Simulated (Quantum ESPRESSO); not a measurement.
# GaN (F-43m): zone-centre phonons, part 2 of 2

Aim: the zone-centre modes of GaN (F-43m).

Quantum ESPRESSO 7.5; DFT LDA, scalar-relativistic, plane waves, PseudoDojo norm-conserving pseudopotentials.

So far. Step 2 (A probe with smearing): A gap of 1.8 eV opens on this mesh, so the crystal is taken as an insulator; the start stands at -6.9 GPa. Step 4 (Ground state): The cell stands at 0.031 GPa, close enough for phonons. The relaxed cell has a = 4.453 Å (conventional setting).

### 5. Linear response at Γ

At q = 0 one unit cell holds all displacements; symmetry groups them into irreducible representations that are solved one by one. The response to a field gives ε∞ and the Born charges, which polar modes need.

File ph.in:

```
phonons
&inputph
   prefix = 'x'
   outdir = './tmp'
   fildyn = 'g.dyn'
   tr2_ph = 1.0d-18
   epsil = .true.
/
0.000000000000 0.000000000000 0.000000000000
```

Run with:

```bash
OMP_NUM_THREADS=1 mpirun -n 4 ph.x -nk 4 -in ph.in > ph.out
```

What it wrote:

```text
[banners, grids, parts of the stress and lines that vanish by symmetry left out]
[banner, memory and clock lines left out]
Program PHONON v.7.5

     ./tmp/x.save/

     IMPORTANT: XC functional enforced from input :
     Exchange-correlation= PW
                           (   1   4   0   0   0   0   0)
     Any further DFT definition will be discarded
     Please, verify this is what you really want

     G-vector sticks info

     Reading collected, re-writing distributed wavefunctions in ./tmp/

     Number and degeneracy of irreps per q-point
       N         xq(1)         xq(2)         xq(3)   N irreps
       1   0.000000000   0.000000000   0.000000000       2
        3   3

     Calculation of q =    0.0000000   0.0000000   0.0000000

     phonons

     bravais-lattice index     =            2
     lattice parameter (alat)  =       8.4146  a.u.
     unit-cell volume          =     148.9510 (a.u.)^3
     number of atoms/cell      =            2
     number of atomic types    =            2
     kinetic-energy cut-off    =      92.0000  Ry
     charge density cut-off    =     368.0000  Ry
     convergence threshold     =      1.0E-18
     beta                      =       0.7000
     number of iterations used =            4
     Exchange-correlation= PW
                           (   1   4   0   0   0   0   0)

     celldm(1)=    8.41462  celldm(2)=    0.00000  celldm(3)=    0.00000
     celldm(4)=    0.00000  celldm(5)=    0.00000  celldm(6)=    0.00000

     crystal axes: (cart. coord. in units of alat)
               a(1) = ( -0.5000  0.0000  0.5000 )
               a(2) = (  0.0000  0.5000  0.5000 )
               a(3) = ( -0.5000  0.5000  0.0000 )

     reciprocal axes: (cart. coord. in units 2 pi/alat)
               b(1) = ( -1.0000 -1.0000  1.0000 )
               b(2) = (  1.0000  1.0000  1.0000 )
               b(3) = ( -1.0000  1.0000 -1.0000 )

     Atoms inside the unit cell:

     Cartesian axes

     site n.  atom      mass           positions (alat units)
        1  Ga     69.7230   tau(    1) = (    0.00000    0.00000    0.00000  )
        2  N      14.0070   tau(    2) = (   -0.75000    0.75000    0.75000  )

     Computing dynamical matrix for
                    q = (   0.0000000   0.0000000   0.0000000 )

     25 Sym.Ops. (with q -> -q+G )

     G cutoff =  660.0200  (  17933 G-vectors)     FFT grid: ( 40, 40, 40)
     number of k points=    72
                       cart. coord. in units 2pi/alat
        k(    1) = (   0.0000000   0.0000000   0.0000000), wk =   0.0011574
        k(    2) = (  -0.0833333   0.0833333  -0.0833333), wk =   0.0092593
        k(    3) = (  -0.1666667   0.1666667  -0.1666667), wk =   0.0092593
        [... further k-points left out ...]

     PseudoPot. # 1 for Ga read from file:
     ./pseudo/Ga.upf
     Pseudo is Norm-conserving + core correction, Zval = 13.0
     Using radial grid of 1858 points,  6 beta functions with:
                l(1) =   0
                l(2) =   0
                l(3) =   1
                l(4) =   1
                l(5) =   2
                l(6) =   2

     PseudoPot. # 2 for N  read from file:
     ./pseudo/N.upf
     Pseudo is Norm-conserving + core correction, Zval =  5.0
     Using radial grid of 1058 points,  4 beta functions with:
                l(1) =   0
                l(2) =   0
                l(3) =   1
                l(4) =   1

     Mode symmetry, T_d (-43m)  point group:

     Electric field:
     Dielectric constant
     Born effective charges as d Force / d E

     Atomic displacements:
     There are    2 irreducible representations

     Representation     1      3 modes -  To be done

     Representation     2      3 modes -  To be done

     Alpha used in Ewald sum =   2.8000

     Electric Fields Calculation

      iter #   1   av.it.:   8.0
      thresh= 1.000E-02 alpha_mix =  0.700 |ddv_scf|^2 =  1.914E-08

      iter #   2   av.it.:  16.7
      thresh= 1.384E-05 alpha_mix =  0.700 |ddv_scf|^2 =  1.236E-09

      iter #   3   av.it.:  16.6
      thresh= 3.516E-06 alpha_mix =  0.700 |ddv_scf|^2 =  7.569E-11

      iter #   4   av.it.:  16.6
      thresh= 8.700E-07 alpha_mix =  0.700 |ddv_scf|^2 =  7.529E-13

      iter #   5   av.it.:  15.8
      thresh= 8.677E-08 alpha_mix =  0.700 |ddv_scf|^2 =  3.144E-14

      iter #   6   av.it.:  15.6
      thresh= 1.773E-08 alpha_mix =  0.700 |ddv_scf|^2 =  2.419E-16

      iter #   7   av.it.:  16.1
      thresh= 1.555E-09 alpha_mix =  0.700 |ddv_scf|^2 =  7.189E-18

      iter #   8   av.it.:  16.6
      thresh= 2.681E-10 alpha_mix =  0.700 |ddv_scf|^2 =  2.604E-20

     End of electric fields calculation

          Dielectric constant in cartesian axis

          (       5.764066930       0.000000000       0.000000000 )
          (       0.000000000       5.764066930      -0.000000000 )
          (       0.000000000      -0.000000000       5.764066930 )

          Effective charges (d Force / dE) in cartesian axis without acoustic sum rule applied (asr)

           atom    1  Ga    Mean Z*:        2.64527
      Ex  (        2.64527        0.00000        0.00000 )
      Ey  (        0.00000        2.64527        0.00000 )
      Ez  (       -0.00000        0.00000        2.64527 )
           atom    2  N     Mean Z*:       -2.64579
      Ex  (       -2.64579       -0.00000       -0.00000 )
      Ey  (       -0.00000       -2.64579        0.00000 )
      Ez  (       -0.00000        0.00000       -2.64579 )

          Effective charges Sum: Mean:       -0.00052
             -0.00052        0.00000       -0.00000
              0.00000       -0.00052        0.00000
              0.00000        0.00000       -0.00052

          Effective charges (d Force / dE) in cartesian axis with asr applied:
           atom    1  Ga    Mean Z*:        2.64553
      E*x (        2.64553        0.00000        0.00000 )
      E*y (        0.00000        2.64553        0.00000 )
      E*z (        0.00000        0.00000        2.64553 )
           atom    2  N     Mean Z*:       -2.64553
      E*x (       -2.64553       -0.00000       -0.00000 )
      E*y (       -0.00000       -2.64553       -0.00000 )
      E*z (       -0.00000       -0.00000       -2.64553 )

     Representation #   1 modes #   1   2   3

     Self-consistent Calculation

      iter #   1   av.it.:   8.9
      thresh= 1.000E-02 alpha_mix =  0.700 |ddv_scf|^2 =  3.922E-07

      iter #   2   av.it.:  16.0
      thresh= 6.263E-05 alpha_mix =  0.700 |ddv_scf|^2 =  7.717E-09

      iter #   3   av.it.:  16.6
      thresh= 8.785E-06 alpha_mix =  0.700 |ddv_scf|^2 =  2.233E-10

      iter #   4   av.it.:  16.5
      thresh= 1.494E-06 alpha_mix =  0.700 |ddv_scf|^2 =  1.162E-11

      iter #   5   av.it.:  16.2
      thresh= 3.408E-07 alpha_mix =  0.700 |ddv_scf|^2 =  1.033E-13

      iter #   6   av.it.:  16.0
      thresh= 3.214E-08 alpha_mix =  0.700 |ddv_scf|^2 =  4.299E-16

[...]
End of self-consistent calculation

     Convergence has been achieved

     Representation #   2 modes #   4   5   6

     Self-consistent Calculation

[...]
iter #   2   av.it.:  17.1
      thresh= 2.239E-04 alpha_mix =  0.700 |ddv_scf|^2 =  6.987E-07

      iter #   3   av.it.:  16.7
      thresh= 8.359E-05 alpha_mix =  0.700 |ddv_scf|^2 =  2.235E-09

      iter #   4   av.it.:  16.8
      thresh= 4.728E-06 alpha_mix =  0.700 |ddv_scf|^2 =  1.442E-11

      iter #   5   av.it.:  16.1
      thresh= 3.798E-07 alpha_mix =  0.700 |ddv_scf|^2 =  4.435E-14

      iter #   6   av.it.:  16.2
      thresh= 2.106E-08 alpha_mix =  0.700 |ddv_scf|^2 =  7.463E-16

      iter #   7   av.it.:  16.1
      thresh= 2.732E-09 alpha_mix =  0.700 |ddv_scf|^2 =  6.821E-18

      iter #   8   av.it.:  16.1
      thresh= 2.612E-10 alpha_mix =  0.700 |ddv_scf|^2 =  1.922E-19

     End of self-consistent calculation

     Convergence has been achieved

     Number of q in the star =    1
     List of q in the star:
          1   0.000000000   0.000000000   0.000000000

          Dielectric constant in cartesian axis

          (       5.764066930       0.000000000       0.000000000 )
          (       0.000000000       5.764066930      -0.000000000 )
          (       0.000000000      -0.000000000       5.764066930 )

          Effective charges (d Force / dE) in cartesian axis without acoustic sum rule applied (asr)

           atom    1  Ga    Mean Z*:        2.64527
      Ex  (        2.64527        0.00000        0.00000 )
      Ey  (        0.00000        2.64527        0.00000 )
      Ez  (       -0.00000        0.00000        2.64527 )
           atom    2  N     Mean Z*:       -2.64579
      Ex  (       -2.64579       -0.00000       -0.00000 )
      Ey  (       -0.00000       -2.64579        0.00000 )
      Ez  (       -0.00000        0.00000       -2.64579 )

          Effective charges Sum: Mean:       -0.00052
             -0.00052        0.00000       -0.00000
              0.00000       -0.00052        0.00000
              0.00000        0.00000       -0.00052

          Effective charges (d Force / dE) in cartesian axis with asr applied:
           atom    1  Ga    Mean Z*:        2.64553
      E*x (        2.64553        0.00000        0.00000 )
      E*y (        0.00000        2.64553        0.00000 )
      E*z (        0.00000        0.00000        2.64553 )
           atom    2  N     Mean Z*:       -2.64553
      E*x (       -2.64553       -0.00000       -0.00000 )
      E*y (       -0.00000       -2.64553       -0.00000 )
      E*z (       -0.00000       -0.00000       -2.64553 )

     Diagonalizing the dynamical matrix

     q = (    0.000000000   0.000000000   0.000000000 )

 **************************************************************************
     freq (    1) =       0.042049 [THz] =       1.402592 [cm-1]
     freq (    2) =       0.042049 [THz] =       1.402592 [cm-1]
     freq (    3) =       0.042049 [THz] =       1.402592 [cm-1]
     freq (    4) =      16.606316 [THz] =     553.927065 [cm-1]
     freq (    5) =      16.606316 [THz] =     553.927065 [cm-1]
     freq (    6) =      16.606316 [THz] =     553.927065 [cm-1]
 **************************************************************************

     Mode symmetry, T_d (-43m)  point group:

     freq (   1-   3) =          1.4  [cm-1]   --> T_2  G_15 P_4   I+R
     freq (   4-   6) =        553.9  [cm-1]   --> T_2  G_15 P_4   I+R
```

The job ended after 4.2 min (4 MPI ranks of Arm Neoverse V1, shared host; 17 min of CPU time).

Read from the output:

```
miss of the charge sum rule                                       : 5.20e-4 e
largest acoustic frequency at the zone centre before the sum rule : 1.4 cm⁻¹
highest optical zone-centre mode (no LO-TO term)                  : 553.9 cm⁻¹
lowest optical zone-centre mode                                   : 553.9 cm⁻¹
mean high-frequency dielectric constant                           : 5.764
largest Born charge in size (third of the trace)                  : 2.646 e
```

Born charge (rows field, columns displacement), before the sum rule (e), principal values of the symmetric part by kind of site:

```
atom  atoms with these values    low  middle   high   mean
 Ga1                        1   2.65    2.65   2.65   2.65
  N2                        1  -2.65   -2.65  -2.65  -2.65
```

In full for Ga1:

```
2.65 0.00 0.00
0.00 2.65 0.00
0.00 0.00 2.65
```

High-frequency dielectric tensor:

```
5.76 0.00 0.00
0.00 5.76 0.00
0.00 0.00 5.76
```

The acoustic modes at Γ come out as far as 1.4 cm⁻¹ from zero, where they should vanish, a small numerical error; the Born charges miss their sum rule by 5.2e-4 e, which is good.

### 6. Zone-centre analysis

A rigid shift of the crystal must cost nothing, but grids and finite bases break this; the acoustic sum rule is imposed before the matrix is diagonalised again. With Born charges the intensities follow, and the static dielectric tensor.

File dynmat.in:

```
&input
   fildyn = 'g.dyn'
   asr = 'simple'
   fileig = 'dynmat.eig'
   lperm = .true.
/
```

Run with:

```bash
dynmat.x -in dynmat.in > dynmat.out
```

What it wrote:

```text
[banner, memory and clock lines left out]
Program DYNMAT v.7.5

     Reading Dynamical Matrix from file g.dyn
     ...Force constants read
     ...epsilon and Z* read
     A direction for q was not specified:TO-LO splitting will be absent

     Polarizability (A^3 units)
     multiply by 0.386395 for Clausius-Mossotti correction
         8.367871    0.000000    0.000000
         0.000000    8.367871   -0.000000
         0.000000   -0.000000    8.367871

     IR activities are in (D/A)^2/amu units

# mode   [cm-1]    [THz]      IR
    1     -0.00   -0.0000    0.0000
    2     -0.00   -0.0000    0.0000
    3      0.00    0.0000    0.0000
    4    553.92   16.6061   13.8438
    5    553.92   16.6061   13.8438
    6    553.92   16.6061   13.8438

Electronic dielectric permittivity tensor (relative, adimensional)
         5.764067    0.000000    0.000000
         0.000000    5.764067   -0.000000
         0.000000   -0.000000    5.764067

 ... with zone-center polar mode contributions
        10.123853    0.000000   -0.000000
         0.000000   10.123853    0.000000
        -0.000000    0.000000   10.123853
```

Elapsed: 0.46 s, on 1 thread.

Read from the output:

- mean static dielectric constant: 10.12

Unit eigenvectors of the mass-weighted matrix after the sum rule; no LO-TO term. The modes at Γ (shares of kinetic energy by element, %):

```
mode  frequency (cm⁻¹)  symmetry  Ga %  N %
   1               0.0  acoustic    83   17
   2               0.0  acoustic    83   17
   3               0.0  acoustic    83   17
   4             553.9        T2    17   83
   5             553.9        T2    17   83
   6             553.9        T2    17   83
```

Displacements in mode 4 (553.9 cm⁻¹), the largest set to 1:
```
Ga1  0.00  0.00 -0.20
N2   0.00  0.00  1.00
```

Degenerate modes summed, no LO-TO term. Infrared lines, with heights relative to the strongest:

```
position (cm⁻¹)  lines merged  label  IR intensity, relative
            554             3     T2                     100
```

Static dielectric tensor (ions relaxed, fixed cell):

```
10.12  0.00  0.00
 0.00 10.12  0.00
 0.00  0.00 10.12
```

The rule moves no optical mode by more than 0.1 cm⁻¹.

### 7. Modes along a direction of q (1 0 0)

A longitudinal polar mode sets up a macroscopic field that stiffens it; the term hangs on the direction from which q goes to zero.

File dynmat.in:

```
&input
   fildyn = 'g.dyn'
   asr = 'simple'
   fileig = 'dynmat.eig'
   q(1) = 1.0
   q(2) = 0.0
   q(3) = 0.0
/
```

Run with:

```bash
dynmat.x -in dynmat.in > dynmat.out
```

What it wrote:

```text
[banner, memory and clock lines left out]
Program DYNMAT v.7.5

     Reading Dynamical Matrix from file g.dyn
     ...Force constants read
     ...epsilon and Z* read

     Polarizability (A^3 units)
     multiply by 0.386395 for Clausius-Mossotti correction
         8.367871    0.000000    0.000000
         0.000000    8.367871   -0.000000
         0.000000   -0.000000    8.367871

     IR activities are in (D/A)^2/amu units

# mode   [cm-1]    [THz]      IR
    1     -0.00   -0.0000    0.0000
    2     -0.00   -0.0000    0.0000
    3      0.00    0.0000    0.0000
    4    553.92   16.6061   13.8438
    5    553.92   16.6061   13.8438
    6    734.10   22.0078   13.8438
```

Elapsed: 0.45 s, on 1 thread.

Read from the output:

- highest mode moved by the LO-TO term: 734.1 cm⁻¹

Zone-centre frequencies as printed; negative means imaginary. Modes:

```
mode  frequency (cm⁻¹)
   1                 0
   2                 0
   3                 0
   4             553.9
   5             553.9
   6             734.1
```

The field moves one mode, from 554 to 734 cm⁻¹; the others stay.

### 8. What came out

* space group after relaxation: F-43m
* volume per atom: 11.0 Å³
* gap on the k-mesh: 2.01 eV
* highest optical zone-centre mode (no LO-TO term): 553.9 cm⁻¹
* highest mode moved by the LO-TO term: 734.1 cm⁻¹
* mean high-frequency dielectric constant: 5.76
* largest Born charge in size (third of the trace): 2.65 e
* mean static dielectric constant: 10.1
* imaginary optical modes at the zone centre (no q mesh in this session): none

What this shows: At the LDA level the optical modes of GaN (F-43m) at the zone centre (no LO-TO term) lie at 554 cm⁻¹. Along the directions run, the highest mode that the macroscopic field moves lies at 734 cm⁻¹. Lattice motion raises the mean dielectric constant from 5.764 to 10.12. The Born charge of Ga is 2.645 e against a formal charge of +3, somewhat under it. The Lyddane-Sachs-Teller relation holds: (ωLO/ωTO)² is 1.76 and ε₀/ε∞ is 1.76. These are harmonic frequencies at zero temperature: anharmonic shifts and linewidths and thermal expansion are left out. The structure comes from a database and need not be the phase that is stable at ambient conditions.

[Host names and launcher messages were left out of these logs when they were recorded.]

[Logs are printed without paths, hosts, clocks, repeated set-up lines and the standing remarks that a program may print on its own settings, such as how far it seeks lower states.]

[Hosts, paths, dates, database ids (printed as entryN), source tags and the programs' standing remarks are cut or masked in the printed files.]
